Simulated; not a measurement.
# Si_i (4-fold void) in SiC (P6_3mc), charge 0, part 2 of 2

How does the lattice of SiC (P6_3mc) respond to Si_i (4-fold void) at charge 0, and which states lie at the filling edge? The model is a cell of 108 host atoms with 1 Si put in.

Plane-wave PAW DFT, r2SCAN and PBEsol; relaxation and single points of a defect supercell.

So far. Step 2 (Relaxation, r2SCAN): Among the atoms that came to bonding distance: Si52–Si16 2.24 Å (from 3.08); Si64–Si52 2.38 Å (from 3.08); Si52–Si66 2.41 Å (from 3.08).

### Step 3. Levels and charges at this geometry

Level of this step: plane-wave PAW DFT, r2SCAN; single point of a neutral defect supercell on the structure relaxed with r2SCAN; PAW set soft_1.

Defect states can disperse in a cell of this size, so the energy is taken again at a 2×2×2 shifted mesh, on the relaxed structure. This run also reports how far each state near the gap is spread.

The sampling is now a 2×2×2 shifted mesh.

File q0.point/input.yaml:

```yaml
crystal:
  checkpoint: "../q0.relax.run"
  host: checkpoint
basis:
  ecutwfc: 500
  xc_grid: 2
hamiltonian:
  xc: r2scan
  pseudopotentials: { kind: paw, paw: { folder: soft_1 } }
kpoints:
  mp_grid: { grid: [2, 2, 2], shift: [0.5, 0.5, 0.5] }
scf:
  occupations: { method: fermi_dirac, width: 0.01 }
  max_iter: 60
output:
  forces: true
  eigenvalues: true
  charged_corrections:
    epsilon: [7.09, 7.09, 7.35]
    static_epsilon: [10.43, 10.43, 10.95]
    defect_position: [0.666667, 0.666667, 0.124613]
  eigenstates: { localisation: true }
  populations: true
  band_densities: [{ bands: [v1, v1] }, { bands: [c1, c1] }]
  write_density: true
  write_potential: true
  volumetric_format: npy
  elf: true
checkpoint:
  read: "../q0.relax.run"
  write: "../q0.point.run"
  compress: false
  write_wavefunctions: false
  write_every: 100000
```

On the command line:

```bash
$ dft run input.yaml --threads 4 --pin off --max-ram 15073MiB --backend cpu --events-out ev --progress --plain --runs-dir out
```

Numbers of over 12 decimals in the logs are rounded to 6 here.

What it wrote:

```text
[...]
crystal.checkpoint: the structure is that of <dir>, a `relax` run, at its step 13: its result, under r2scan at a charge of 0 e; 109 atoms read, 0 with a starting moment; crystal.structure_sha256 for this input is
[...]
Crystal: 109 atoms, lattice volume = 1116.095 Å³
Basis set: ecut = 500 eV, 28399 PW (Γ), exchange–correlation on 144×144×240 points (8 copies of the dense FFT grid, shifted against one another)
Bands: 327, of which v1, the nominal top of the filled ones, is band 218 counted from 1 (217 counted from 0)
Symmetry: 1 space group operations
[...]
k-points: 4 of 8 (time reversal used)
[...]
Stability of the state it starts from, as read at its close in the unpolarized treatment: not read negative (Ritz values of 1 − χ₀K, real part plus size of imaginary part, from 0.98 to 1.6, by its mixing steps under no symmetry)
[...]
SCF iter   7: F=-48760.862055 eV  HF=-48760.862055 eV  |F-HF|=1.24e-9  |Δ(HF+E_count)|=   3.83e-8  Δρ=7.44e-7  dr2=8.01e-9  dr2_τ=3.99e-10  ethr=2.29e-11  ⟨swp⟩=13.5  Hψ=9043  notcnv=0
SCF 1 converged in 7 iterations: F = -48760.862055 eV  dr2 = 8.01e-9
[...]
SCF converged after 7 iterations
Free energy (F): -48760.862055 eV
[...]
Internal energy: -48760.862055 eV  (E = F + TS)
E sigma→0 (E₀):  -48760.862055 eV
Fermi energy:    11.678258 eV
[...]
--- Forces (eV/Å), atoms counted from 1 ---
  atom   1  Si     0.04179642    -0.01406510     0.04782916
  atom   2  Si    -0.03129459     0.02011964    -0.01441043
  [... 55 atoms left out ...]
  atom  58  C      0.04980751    -0.01832551    -0.16461329
  [... 1 atom left out ...]
  atom  60  C      0.16058853    -0.09300535     0.11948714
  [... 9 atoms left out ...]
  atom  70  C     -0.03402085     0.01087482    -0.12504505
  [... 17 atoms left out ...]
  atom  88  Si    -0.08288655    -0.01433125    -0.00394310
  [... 7 atoms left out ...]
  atom  96  C      0.08922883    -0.06006146    -0.04205844
  [... 3 atoms left out ...]
  atom 100  Si    -0.01827591     0.02059731     0.06252068
  [... 1 atom left out ...]
  atom 102  Si    -0.03736292    -0.00963598     0.03168931
  [... 3 atoms left out ...]
  atom 106  C     -0.02932469     0.03864184    -0.11388781
  [... 1 atom left out ...]
  atom 108  C      0.07354701    -0.05959248     0.09435275
  atom 109  Si    -0.10505674    -0.06404239    -0.06312252
  max |Σ_I F_I| component: 1.46e-2 eV/Å
--- Band table (eV) ---
[...]
[... further k-points left out ...]
--- Löwdin populations: 109 sites ---
  site symbol       q [e]
     0     Si      2.9324
     1     Si      2.9288
  [... 55 atoms left out ...]
    57      C      4.9764
  [... 1 atom left out ...]
    59      C      4.8912
  [... 9 atoms left out ...]
    69      C      4.8878
  [... 17 atoms left out ...]
    87     Si      2.9563
  [... 7 atoms left out ...]
    95      C      4.9628
  [... 3 atoms left out ...]
    99     Si      2.9682
  [... 1 atom left out ...]
   101     Si      2.9637
  [... 3 atoms left out ...]
   105      C      4.9619
  [... 1 atom left out ...]
   107      C      4.9832
   108     Si      3.3161
  spilling = 0.010980 (of n_electrons = 436.000000)
--- Band densities, each state counted as filled ---
  window                                       electrons  max residual (eV)  cut levels
  bands: [v1, v1]                               2.000000             3.3e-9           0
  bands: [c1, c1]                               2.000000             3.8e-4           0
```

Wall time 3.1 min (4 threads of Arm Neoverse V2, shared host); peak memory 8.1 GiB; 12 min of CPU time.

Under r2SCAN at a 2×2×2 shifted mesh the largest force component on this structure is 0.20 eV/Å, so it isn't at rest in these settings.

From eigenstates.tsv, first k-point; energies on the run's zero. The participation number counts the atoms that a state is spread over, of 109; bands count from 0.

```
spin  band  energy (eV)  occupation  participation  largest share on  share
both   212        9.019        2.00           76.2               C19   0.03
both   213        9.067        2.00           75.3               C81   0.02
both   214        9.190        2.00           66.8               C94   0.04
both   215        9.260        2.00           74.9               C94   0.03
both   216       10.632        2.00           20.6              Si52   0.13
both   217       11.127        2.00           19.9             Si109   0.13
both   218       12.445        0.00           87.3              Si99   0.02
both   219       12.511        0.00           68.7              Si63   0.03
both   220       12.790        0.00           84.9              Si88   0.03
both   221       12.881        0.00           94.5              Si16   0.02
both   222       13.152        0.00           75.4              Si52   0.05
```

Under r2SCAN at the first k-point of a 2×2×2 shifted mesh, the highest filled state is spread over 20 of 109 atoms, and the lowest empty one, 1.32 eV above it, is spread over 87 of 109 atoms.

Löwdin populations of the atoms near the centre, and their excess over far atoms of the same element, which can also hold differences between inequivalent host sites (the log counts sites from 0):

```
 atom  distance from the centre (Å)  electrons  excess
Si109                          0.81      3.316   0.375
Si100                          1.85      2.968   0.027
Si102                          1.89      2.964   0.023
 Si88                          2.04      2.956   0.016
  C70                          2.17      4.888  -0.090
  C60                          2.17      4.891  -0.087
  C96                          2.25      4.963  -0.015
 C106                          2.26      4.962  -0.016
```

Smooth density of the highest filled band in the ac plane at fractional y = 0.667, through the centre, with atoms of Si and C within 0.45 Å of it.

Values in Å⁻³, 13 rows by 16 columns, each cell a mean:
```
0.00 0.00 0.00 0.00 0.00 0.01 0.00 0.00 0.00 0.00 0.00 0.00 0.00 0.00 0.00 0.00
0.00 0.00 0.00 0.00 0.00 0.02 0.01 0.00 0.00 0.00 0.01 0.01 0.00 0.00 0.00 0.00
0.00 0.00 0.00 0.00 0.00 0.00 0.00 0.00 0.00 0.00 0.00 0.00 0.00 0.00 0.00 0.00
0.00 0.00 0.00 0.00 0.00 0.00 0.00 0.00 0.00 0.00 0.00 0.00 0.00 0.00 0.00 0.00
0.00 0.00 0.00 0.00 0.00 0.00 0.00 0.00 0.00 0.00 0.00 0.00 0.00 0.00 0.00 0.00
0.00 0.00 0.00 0.00 0.00 0.00 0.00 0.00 0.00 0.00 0.00 0.00 0.00 0.00 0.00 0.00
0.00 0.00 0.00 0.00 0.00 0.00 0.00 0.00 0.00 0.00 0.00 0.00 0.00 0.00 0.00 0.00
0.00 0.00 0.00 0.00 0.00 0.00 0.00 0.00 0.00 0.00 0.00 0.00 0.00 0.00 0.00 0.00
0.00 0.00 0.00 0.00 0.00 0.00 0.00 0.00 0.00 0.00 0.00 0.00 0.00 0.00 0.00 0.00
0.00 0.00 0.00 0.00 0.00 0.00 0.00 0.00 0.00 0.00 0.00 0.00 0.00 0.00 0.00 0.00
0.00 0.00 0.01 0.01 0.02 0.06 0.03 0.01 0.01 0.01 0.04 0.03 0.01 0.01 0.00 0.00
0.00 0.00 0.00 0.00 0.05 0.13 0.08 0.01 0.01 0.04 0.11 0.08 0.01 0.00 0.00 0.00
0.00 0.00 0.00 0.01 0.01 0.01 0.01 0.01 0.01 0.01 0.01 0.01 0.01 0.00 0.00 0.00
```
Columns run along a (9.2 Å), rows up along c (15.1 Å). Atoms in or near the plane, at fractional coordinates: Si at (0.00, 0.50), Si at (0.00, 0.00), C at (0.00, 0.87), C at (0.00, 0.38), Si at (0.33, 0.50), Si at (0.33, 0.00), C at (0.34, 0.87), C at (0.33, 0.37), Si at (0.67, 0.50), Si at (0.68, 0.00), C at (0.67, 0.87), C at (0.67, 0.37).

Smooth density of the lowest empty band in the ac plane at fractional y = 0.667, through the centre, with atoms of Si and C within 0.45 Å of it.

Ten steps, logarithmic in the rise over the least value, from '0' (0.01 × 1e-2 Å⁻³) to '9' (1.23 × 1e-2 Å⁻³), each cell a mean:
```
34433344334433344335544444
56554454334555555345544444
77654334556544455565433356
97545556786445556765555568
65578765444567765435788765
12467765202466653114788753
54467765544345665444566655
88775578888865677777755788
99975689999975688888866899
99863578999864678887635789
98654457898643467887643578
56776654566776665566665545
46777665457777775456656654
66555555666666654566544456
75321236875322245664311257
65334444554333334443344445
32345543322455431123444433
01344422123455542000122210
00234322234455543100233200
44332113454244422221122234
66654224554567654554323456
55432113554344444443222455
32122212333334432221001123
21233222122333332212333332
```
Columns run along a (9.2 Å), rows up along c (15.1 Å). Atoms in or near the plane, at fractional coordinates: Si at (0.00, 0.50), Si at (0.00, 0.00), C at (0.00, 0.87), C at (0.00, 0.38), Si at (0.33, 0.50), Si at (0.33, 0.00), C at (0.34, 0.87), C at (0.33, 0.37), Si at (0.67, 0.50), Si at (0.68, 0.00), C at (0.67, 0.87), C at (0.67, 0.37).

Electrostatic potential energy in the ac plane at fractional y = 0.667, through the centre, with atoms of Si and C within 0.45 Å of it. With pseudopotentials it is smooth inside the atoms' cores, unlike the true potential.

Ten even steps from '0' (-26 eV) to '9' (13 eV), each cell a mean:
```
21489861212799861212799731
57899997568999997568999986
02798983003898982005899961
03776785115766773126766762
99876789999876789999877899
99999999999999999999999999
99988899999988899999988999
99876789999876789999866799
99887789999877789999877899
99999999999999999999999999
46899986447899986457999875
41489851331689841422798722
21589962112799851213899731
57899997557999987568999986
02798983004888871005998850
14776774115766773126866762
99877789999876789999877899
99999999999999999999999999
99988899988888888899988899
99876788742477632478876789
99877898620267410378877789
99999999876788866789999999
56899986447888886457899986
31489851321688850321688721
```
Columns run along a (9.2 Å; values clipped at the 3rd and 97th percentile), rows up along c (15.1 Å). Atoms in or near the plane, at fractional coordinates: Si at (0.00, 0.50), Si at (0.00, 0.00), C at (0.00, 0.87), C at (0.00, 0.38), Si at (0.33, 0.50), Si at (0.33, 0.00), C at (0.34, 0.87), C at (0.33, 0.37), Si at (0.67, 0.50), Si at (0.68, 0.00), C at (0.67, 0.87), C at (0.67, 0.37).

### Step 4. Single point on the relaxed structure, PBEsol

PBEsol on the same structure is run to see how far the result rests on the functional, though not on the errors that semilocal functionals share. This run also reports how far each state near the gap is spread.

q0.pbesol/input.yaml, as its differences from q0.point/input.yaml of step 3:

```diff
@@ -4,7 +4,7 @@
 basis:
-  ecutwfc: 500
+  ecutwfc: 420
   xc_grid: 2
 hamiltonian:
-  xc: r2scan
-  pseudopotentials: { kind: paw, paw: { folder: soft_1 } }
+  xc: pbesol
+  pseudopotentials: { kind: paw, paw: { folder: soft_1 }, xc_functional: pbe }
 kpoints:
@@ -27,6 +27,4 @@
   volumetric_format: npy
-  elf: true
 checkpoint:
-  read: "../q0.relax.run"
-  write: "../q0.point.run"
+  write: "../q0.pbesol.run"
   compress: false
```

What it wrote:

```text
[...]
Crystal: 109 atoms, lattice volume = 1116.095 Å³
Basis set: ecut = 420 eV, 21747 PW (Γ), exchange–correlation on 128×128×216 points (8 copies of the dense FFT grid, shifted against one another)
Bands: 327, of which v1, the nominal top of the filled ones, is band 218 counted from 1 (217 counted from 0)
Symmetry: 1 space group operations
[...]
k-points: 4 of 8 (time reversal used)
[...]
SCF iter   1: F=—  HF=-47599.801346 eV  |F-HF|=—  |Δ(HF+E_count)|=         —  Δρ=1.33e-1  dr2=2.41e2  ethr=3.10e-3  ⟨swp⟩=6.0  Hψ=6043  notcnv=0  defer=315
[...]
SCF iter   8: F=-47522.942672 eV  HF=-47522.942672 eV  |F-HF|=5.97e-8  |Δ(HF+E_count)|=   1.74e-7  Δρ=1.87e-6  dr2=8.33e-8  ethr=2.29e-11  ⟨swp⟩=22.2  Hψ=13944  notcnv=0
SCF 1 converged in 8 iterations: F = -47522.942672 eV  dr2 = 8.33e-8
[...]
SCF converged after 8 iterations
Free energy (F): -47522.942672 eV
[...]
atom 109  Si     0.02390091    -0.02574055    -0.10731948
  max |Σ_I F_I| component: 2.51e-5 eV/Å
--- Band table (eV) ---
[...]
[... further k-points left out ...]
--- Löwdin populations: 109 sites ---
  site symbol       q [e]
     0     Si      2.9997
     1     Si      2.9966
  [... 55 atoms left out ...]
    57      C      4.9175
  [... 1 atom left out ...]
    59      C      4.8397
  [... 9 atoms left out ...]
    69      C      4.8358
  [... 17 atoms left out ...]
    87     Si      3.0148
  [... 7 atoms left out ...]
    95      C      4.9046
  [... 3 atoms left out ...]
    99     Si      3.0291
  [... 1 atom left out ...]
   101     Si      3.0246
  [... 3 atoms left out ...]
   105      C      4.9033
  [... 1 atom left out ...]
   107      C      4.9239
   108     Si      3.3361
  spilling = 0.010394 (of n_electrons = 436.000000)
--- Band densities, each state counted as filled ---
  window                                       electrons  max residual (eV)  cut levels
  bands: [v1, v1]                               2.000000             2.8e-9           0
  bands: [c1, c1]                               2.000000             2.6e-4           0
[key lines of the parts left out:]
Fermi energy:    11.386689 eV
```

Run time: 2.3 min. Hardware: 4 threads; peak memory 6.2 GiB; 8.7 min of CPU time.

Under PBEsol at a 2×2×2 shifted mesh the largest force component on this structure is 0.27 eV/Å, so it isn't at rest in these settings.

Under PBEsol at the first k-point of a 2×2×2 shifted mesh, the highest filled state is spread over 21 of 109 atoms, and the lowest empty one, 1.05 eV above it, is spread over 85 of 109 atoms.

Smooth density of the highest filled band in the ac plane at fractional y = 0.667, through the centre, with atoms of Si and C within 0.45 Å of it.

Ten steps, logarithmic in the rise over the least value, from '0' (0.00 Å⁻³) to '9' (0.15 Å⁻³), each cell a mean:
```
02211121112333332111211221
01100013442000013442100111
11000013664100024652100001
01111112331000001331111111
00011112221000001222111100
00000000000000000000000000
00000000000000000000000000
00000000000000000000000000
00000000000000000000000000
00000000000000000000000000
00000000000000000000000000
00000000000000000000000000
00000000000000000000000000
00000001100000000111000000
11100001211100111111000011
11000002332100013321000001
00000000000000000000000000
00001110001100011000110000
00023321332111112321233100
22234236776444446775133222
22331268998644579997402222
22221147998631478986311112
21013324665322236652232011
11212443222344332223431121
```
Columns run along a (9.2 Å), rows up along c (15.1 Å). Atoms in or near the plane, at fractional coordinates: Si at (0.00, 0.50), Si at (0.00, 0.00), C at (0.00, 0.87), C at (0.00, 0.38), Si at (0.33, 0.50), Si at (0.33, 0.00), C at (0.34, 0.87), C at (0.33, 0.37), Si at (0.67, 0.50), Si at (0.68, 0.00), C at (0.67, 0.87), C at (0.67, 0.37).

### Step 5. What came out

| Property | Result |
| --- | --- |
| charge | 0 |
| total moment | none, the run has no spin polarisation |
| energy gained in the first finished relaxation of this state as set up | 12.75 eV, from the start as set up |
| largest displacement from the places given at the start (r2SCAN) | 1.11 Å |
| neighbours of Si109 (r2SCAN) | C 1.77, C 1.97, C 2.00, Si 2.09, Si 2.24, Si 2.36, Si 2.40 Å |
| highest filled state at the first k-point (r2SCAN, 2×2×2 shifted mesh) | spread over 20 of 109 atoms |
| lowest empty state at the first k-point (r2SCAN, 2×2×2 shifted mesh) | 1.32 eV above it, spread over 87 of 109 atoms |
| highest filled state at the first k-point (PBEsol, 2×2×2 shifted mesh) | spread over 21 of 109 atoms |
| lowest empty state at the first k-point (PBEsol, 2×2×2 shifted mesh) | 1.05 eV above it, spread over 85 of 109 atoms |

**Reading.** At charge 0 the cell relaxes by 12.75 eV from its start (a figure that depends in part on that start) in its first finished relaxation; after the last one (r2SCAN) atoms stand up to 1.11 Å from the places given at the start; at the first k-point (r2SCAN, 2×2×2 shifted mesh) the highest filled state is spread over 20 of 109 atoms and the lowest empty one lies 1.32 eV above it. place-levels (r2SCAN) holds charge 0 at 0 μB, and puts (+1/0) at 1.36 eV (no change of the lowest state) above the valence top, with a gap of 2.37 eV. The energy fell by 12.753 eV from the randomly displaced start; against the sites as typed, Si52 ends farthest off, by 1.11 Å, once the mean shift is taken out. Si109 ends 0.81 Å from where it was put, so the defect's name tells the start alone. Under r2SCAN at a 2×2×2 shifted mesh the largest force component on this structure is 0.20 eV/Å, so it isn't at rest in these settings. Keep in mind (r2SCAN results): r2SCAN makes the gap too small and tends to spread out bound carriers; force components of up to 0.20 eV/Å remain in a run at the final settings.

[Logs are printed without paths, hosts, clocks, repeated set-up lines and the standing remarks that a program may print on its own settings, such as how far it seeks lower states.]

[Hosts, paths, dates, database ids (printed as entryN), source tags and the programs' standing remarks are cut or masked in the printed files.]

[A defect's name tells the site on which it was built; relaxed atoms can leave that site.]

[For some hosts the program warned that the k-mesh of the response run may be too coarse for force constants and the static dielectric constant; such warnings are not shown here.]
